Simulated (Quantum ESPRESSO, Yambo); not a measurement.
# A GW chain in Yambo: Cu2O (Cuprite), part 2 of 3

Wanted: ground state, empty states, screening and self-energy for Cu2O (Cuprite).

Quantum ESPRESSO 7.5 and Yambo 5.3.0; LDA and many-body steps on it, plane waves. Known limits of the many-body steps: not at the basis limit; d shell near the gap, gap tends to lie low; coarse k mesh.

So far. Step 2 (Ground state): The gap is direct, at Γ. Step 3 (Bands along the symmetry lines): The gap is 0.508 eV, as in the run before at this level.

The database entry behind the starting cell differs from later determinations by our own check (0.1 to 0.3 % short, probably kX units), so it need not match the best structure at ambient conditions.

In doubt: a PseudoDojo file used here is known to give poor structures and forces, which bears on pressures, cells, forces and phonons.

## (4) Empty states on the mesh, 4×4×4 mesh, 125 bands

Level of this step: DFT, LDA, plane waves, norm-conserving pseudopotentials (Quantum ESPRESSO).

The sums over transitions need many empty states on a uniform mesh; this step solves for them.

File pw.in:

```
&control
  calculation = 'nscf'
  prefix = 'x'
  outdir = 'o'
  pseudo_dir = 'pseudo'
/
&system
  ibrav = 0
  nat = 6
  ntyp = 2
  ecutwfc = 76.0
  nbnd = 125
  force_symmorphic = .true.
/
&electrons
  conv_thr = 1e-9
  electron_maxstep = 80
  diago_full_acc = .true.
  diago_thr_init = 5e-6
/
ATOMIC_SPECIES
  Cu 63.546 Cu.upf
  O 15.999 O.upf
CELL_PARAMETERS angstrom
  4.2600000000 0.0000000000 0.0000000000
  0.0000000000 4.2600000000 0.0000000000
  0.0000000000 0.0000000000 4.2600000000
ATOMIC_POSITIONS crystal
  Cu 0.2500000000 0.2500000000 0.2500000000
  Cu 0.2500000000 0.7500000000 0.7500000000
  Cu 0.7500000000 0.7500000000 0.2500000000
  Cu 0.7500000000 0.2500000000 0.7500000000
  O 0.0000000000 0.0000000000 0.0000000000
  O 0.5000000000 0.5000000000 0.5000000000
K_POINTS automatic
  4 4 4 0 0 0
```

The run is started by

```bash
$ OMP_NUM_THREADS=1 mpirun -n 4 pw.x -nk 4 -in pw.in > pw.out
```

Log:

```text
[banner, memory and clock lines left out]
Program PWSCF v.7.5 starts

     Atomic positions and unit cell read from directory:
     o/x.save/

     Message from routine setup:
     using ibrav=0 with symmetry is DISCOURAGED, use correct ibrav instead

     G-vector sticks info

     bravais-lattice index     =            0
     lattice parameter (alat)  =       8.0502  a.u.
     unit-cell volume          =     521.7055 (a.u.)^3
     number of atoms/cell      =            6
     number of atomic types    =            2
     number of electrons       =        88.00
     number of Kohn-Sham states=          125
     kinetic-energy cutoff     =      76.0000  Ry
     charge density cutoff     =     304.0000  Ry
     Exchange-correlation= SLA  PW   NOGX NOGC
                           (   1   4   0   0   0   0   0)

     celldm(1)=   8.050233  celldm(2)=   0.000000  celldm(3)=   0.000000
     celldm(4)=   0.000000  celldm(5)=   0.000000  celldm(6)=   0.000000

     crystal axes: (cart. coord. in units of alat)
               a(1) = (   1.000000   0.000000   0.000000 )
               a(2) = (   0.000000   1.000000   0.000000 )
               a(3) = (   0.000000   0.000000   1.000000 )

     reciprocal axes: (cart. coord. in units 2 pi/alat)
               b(1) = (  1.000000  0.000000  0.000000 )
               b(2) = (  0.000000  1.000000  0.000000 )
               b(3) = (  0.000000  0.000000  1.000000 )
     Pseudo is Norm-conserving + core correction, Zval = 19.0
     Generated using ONCVPSP code by D. R. Hamann
     Using radial grid of 1456 points,  6 beta functions with:
     Pseudo is Norm-conserving + core correction, Zval =  6.0
     Generated using ONCVPSP code by D. R. Hamann
     Using radial grid of  926 points,  5 beta functions with:
     Cu               19.00    63.54600     Cu( 1.00)
     O                 6.00    15.99900     O ( 1.00)

     24 Sym. Ops. (no inversion) found

   Cartesian axes

     site n.     atom                  positions (alat units)
         1        Cu     tau(   1) = (   0.2500000   0.2500000   0.2500000  )
         2        Cu     tau(   2) = (   0.2500000   0.7500000   0.7500000  )
         3        Cu     tau(   3) = (   0.7500000   0.7500000   0.2500000  )
         4        Cu     tau(   4) = (   0.7500000   0.2500000   0.7500000  )
         5        O      tau(   5) = (   0.0000000   0.0000000   0.0000000  )
         6        O      tau(   6) = (   0.5000000   0.5000000   0.5000000  )

     number of k points=    10
                       cart. coord. in units 2pi/alat
        k(    1) = (   0.0000000   0.0000000   0.0000000), wk =   0.0312500
        k(    2) = (   0.0000000   0.0000000   0.2500000), wk =   0.1875000
        k(    3) = (   0.0000000   0.0000000  -0.5000000), wk =   0.0937500
[...]
k(    9) = (   0.2500000  -0.5000000  -0.5000000), wk =   0.1875000
        k(   10) = (  -0.5000000  -0.5000000  -0.5000000), wk =   0.0312500

     Dense  grid:    46753 G-vectors     FFT dimensions: (  45,  45,  45)

     The potential is recalculated from file :
     o/x.save/charge-density

     Starting wfcs are   48 randomized atomic wfcs +   77 random wfcs

     Band Structure Calculation

     End of band structure calculation

          k = 0.0000 0.0000 0.0000 (  5743 PWs)   bands (ev):

  -100.3338-100.3320-100.3320-100.3320 -58.3727 -58.3586 -58.3586 -58.3586
   -58.0867 -58.0867 -58.0781 -58.0781 -58.0781 -58.0769 -58.0769 -58.0769
    -8.9773  -8.1769   3.5452   3.5452   3.5452   6.0066   6.0220   6.0220
     6.0220   7.9401   7.9401   8.0238   8.0238   8.0238   8.9665   8.9665
[...]
[... 4 further rows ...]
[...]
63.0571  63.0571  63.0573  63.7148  63.7148

          k = 0.0000 0.0000 0.2500 (  5814 PWs)   bands (ev):

  -100.3335-100.3323-100.3321-100.3321 -58.3721 -58.3609 -58.3598 -58.3598
[...]
[... 4 further rows ...]
[...]
60.3701  61.9829  61.9829  64.3038  64.3038

          k = 0.0000 0.0000-0.5000 (  5846 PWs)   bands (ev):

  -100.3330-100.3330-100.3321-100.3321 -58.3667 -58.3667 -58.3604 -58.3604
[...]
38.2957  38.2957  38.3545  38.3545  38.6197  38.6197  41.9026  41.9026
     [... 4 further rows ...]
    59.6124  59.6124  60.7822  60.7822  61.6995  61.6995  61.8594  61.8594
    62.9676  62.9676  63.1961  63.1961  63.7948

          k = 0.0000 0.2500 0.2500 (  5866 PWs)   bands (ev):

     [... further k-points ...]

     highest occupied, lowest unoccupied level (ev):    10.9200   11.4279

     XML data file, pseudopotentials, collected wavefunctions
```

Run time: 16 s. Hardware: 4 MPI ranks of Arm Neoverse V1, shared host; peak memory 0.47 GiB.

This step gave:

```yaml
gap: 0.5079 eV
k_of_the_valence_top: 0, 0, 0
k_of_the_conduction_bottom: 0, 0, 0
least_direct_gap: 0.5079 eV
k_points_computed: 10
lowest_point_of_the_top_converged_band_above_the_valence_top: 52.5594 eV
```

On this mesh the gap is 0.508 eV.

## (5) Conversion and set-up

This step: Yambo 5.3.0; conversion and set-up on LDA, plane waves, norm-conserving pseudopotentials.

The states are converted to the many-body program's format and the q mesh is built.

The run is started by

```bash
$ (cd o/x.save; p2y > p2y.log; mv SAVE ../..); yambo > setup.log
```

Log:

```text
 Yambo, version 5.3.0

 [02] CORE Variables Setup
 =========================

  [02.01] Unit cells
  ==================

  Cell kind             :  CUB
  Atoms in the cell     :  Cu  O
  number of Cu atoms    :   4
  number of O  atoms    :  2

  List of atomic masses
  Mass of Cu    :  63.54600
  Mass of O     :  15.99900

  List of atomic coordinates    : [cc]
  Cu1       :  2.012558  2.012558  2.012558  order 1
  Cu2       :  2.012558  6.037675  6.037675  order 2
  Cu3       :  6.037675  6.037675  2.012558  order 3
  Cu4       :  6.037675  2.012558  6.037675  order 4
  O1       :  0.000000  0.000000  0.000000  order 5
  O2       :  4.025117  4.025117  4.025117  order 6

  Alat factors          :  8.050233  8.050233  8.050233 [a.u.]
  Direct lattice volume :  521.7055 [a.u.]
  Direct lattice vectors:  A[ 1 ]  A[ 2 ]  A[ 3 ]
   A[ 1 ]:  1.000000  0.000000  0.000000  [iru]
   8.050233  0.000000  0.000000  [cc]
   A[ 2 ]:  0.000000  1.000000  0.000000  [iru]
   0.000000  8.050233  0.000000  [cc]
   A[ 3 ]:  0.000000  0.000000  1.000000  [iru]
   0.000000  0.000000  8.050233  [cc]

  Recip. lattice volume :  0.475460 [a.u.]
  Recip. lattice vectors:  B[ 1 ]  B[ 2 ]  B[ 3 ]
   B[ 1 ]:  1.000000  0.000000  0.000000  [iku]
   0.780497  0.000000  0.000000  [cc]
   B[ 2 ]:  0.000000  1.000000  0.000000  [iku]
   0.000000  0.780497  0.000000  [cc]
   B[ 3 ]:  0.000000  0.000000  1.000000  [iku]
   0.000000  0.000000  0.780497  [cc]

  [02.02] Symmetries
  ==================

  Inversion symmetry    : yes
  Spatial inversion     : no
  Inversion index       :  25
  K-space Time-reversal : yes
  Magnetic symmetries   : no
  Time-reversal derived K-space symmetries:   25   48
  Group table correct   : yes
  Symmetries units      :  [cc]

   [S  1]:  1.000000  0.000000  0.000000  0.000000  1.000000  0.000000  0.000000  0.000000  1.000000
   [S  2]: -1.000000  0.000000  0.000000  0.000000 -1.000000  0.000000  0.000000  0.000000  1.000000
   [S  3]: -1.000000  0.000000  0.000000  0.000000  1.000000  0.000000  0.000000  0.000000 -1.000000
[...]
[S  9]:  0.000000  1.000000  0.000000  0.000000  0.000000  1.000000  1.000000  0.000000  0.000000
   [S 10]:  0.000000 -1.000000  0.000000  0.000000  0.000000 -1.000000  1.000000  0.000000  0.000000
     [... 36 further rows ...]
   [S*47]:  1.000000 -0.000000 -0.000000 -0.000000 -0.000000 -1.000000 -0.000000  1.000000 -0.000000
   [S*48]:  1.000000 -0.000000 -0.000000 -0.000000 -0.000000  1.000000 -0.000000 -1.000000 -0.000000

  [02.03] Reciprocal space
  ========================

  nG shells         :   418
  nG charge         :   46753
  nG WFs            :   7152
  nC WFs            :   5904
  G-vecs. in first 41 shells:  [ Number ]
     1    7   19   27   33   57   81   93  123
    147   171   179   203   251   257   305   341   365
    389   437   461   485   515   587   619   691   739
[...]
BZ  K-points                                      :   64

  K/Q-points units:
  rlu = crystal or reduced units; cc = cartesian coordinates; iku = interal k-units

  K [ 1]         [rlu]:  0.000000  0.000000  0.000000
         WF components:   5743
  K [ 2]         [rlu]:  0.000000  0.000000  0.250000
         WF components:   5814
  K [ 3]         [rlu]:  0.000000  0.000000 -0.500000
         WF components:   5846
[...]
K [ 8]         [rlu]:  0.250000  0.250000 -0.500000
[...]
K [ 9]         [rlu]:  0.250000 -0.500000 -0.500000
         WF components:   5836
  K [10]         [rlu]: -0.500000 -0.500000 -0.500000
         WF components:   5904

  [02.05] Energies & Occupations
  ==============================

  [X] === General ===
  [X] Electronic Temperature                        :  0.000000  0.000000 [eV K]
  [X] Bosonic    Temperature                        :  0.000000  0.000000 [eV K]
  [X] Finite Temperature mode                       : no
  [X] El. density                                   :  0.11383E+25 [cm-3]
  [X] Fermi Level                                   :  10.91997 [eV]

  [X] === Gaps and Widths ===
  [X] Conduction Band Min                           :  0.507930 [eV]
  [X] Valence Band Max                              :  0.000000 [eV]
  [X] Filled Bands                                  :   44
  [X] Empty Bands                                   :   45  125
  [X] Direct Gap                                    :  0.507930 [eV]
  [X] Direct Gap localized at k                     :  1
  [X] Indirect Gap                                  :  0.507930 [eV]
  [X] Indirect Gap between kpts                     :  1  1
  [X] Last valence band width                       :  0.668997 [eV]
  [X] 1st conduction band width                     :  1.887454 [eV]

  E @ K [ 1]:  [eV]
  -111.2538 -111.2519 -111.2519 -111.2519  -69.2927  -69.2786  -69.2786  -69.2786
  -69.00669 -69.00669 -68.99809 -68.99809 -68.99809 -68.99690 -68.99690 -68.99690
  -19.89724 -19.09685  -7.37478  -7.37478  -7.37478  -4.91334  -4.89798  -4.89798
[...]
occ @ K [ 1]
[...]
E @ K [ 2]:  [eV]
[...]
occ @ K [ 2]
[...]
E @ K [ 3]:  [eV]
[...]
occ @ K [ 3]
[...]
E @ K [ 8]:  [eV]
[...]
occ @ K [ 8]
[...]
E @ K [ 9]:  [eV]
[...]
occ @ K [ 9]
[...]
E @ K [10]:  [eV]
[...]
occ @ K [10]
[...]
0.000000  0.000000  0.000000  0.000000  0.000000  0.000000  0.000000  0.000000
   0.000000  0.000000  0.000000  0.000000  0.000000  0.000000  0.000000  0.000000

 [03] Transferred momenta grid and indexing
 ==========================================

 IBZ Q-points                                      :  10
 BZ  Q-points                                      :   64

 K/Q-points units:
 rlu = crystal or reduced units; cc = cartesian coordinates; iku = interal k-units

 Q [ 1]         [rlu]:  0.000000  0.000000  0.000000
 Q [ 2]         [rlu]:  0.000000  0.000000  0.250000
 Q [ 3]         [rlu]:  0.000000  0.000000 -0.500000
[...]
Q [ 8]         [rlu]:  0.250000  0.250000 -0.500000
 Q [ 9]         [rlu]:  0.250000 -0.500000 -0.500000
 Q [10]         [rlu]: -0.500000 -0.500000 -0.500000

  [03.01] X indexes
  =================

   [03.01.01] Sigma indexes
   ========================

 [06] Game Over & Game summary
```

[end of part 2 of 3]

[Paths, hosts, dates, memory and timing lines, banners, echoed tables and standing remarks are left out of the program output.]

[Logs are printed without paths, hosts, clocks, repeated set-up lines and the standing remarks that a program may print on its own settings, such as how far it seeks lower states.]

[Runs of the session that timed out or met a known fault of the program may be left out.]

[Hosts, paths, dates, database ids (printed as entryN), source tags and the programs' standing remarks are cut or masked in the printed files.]
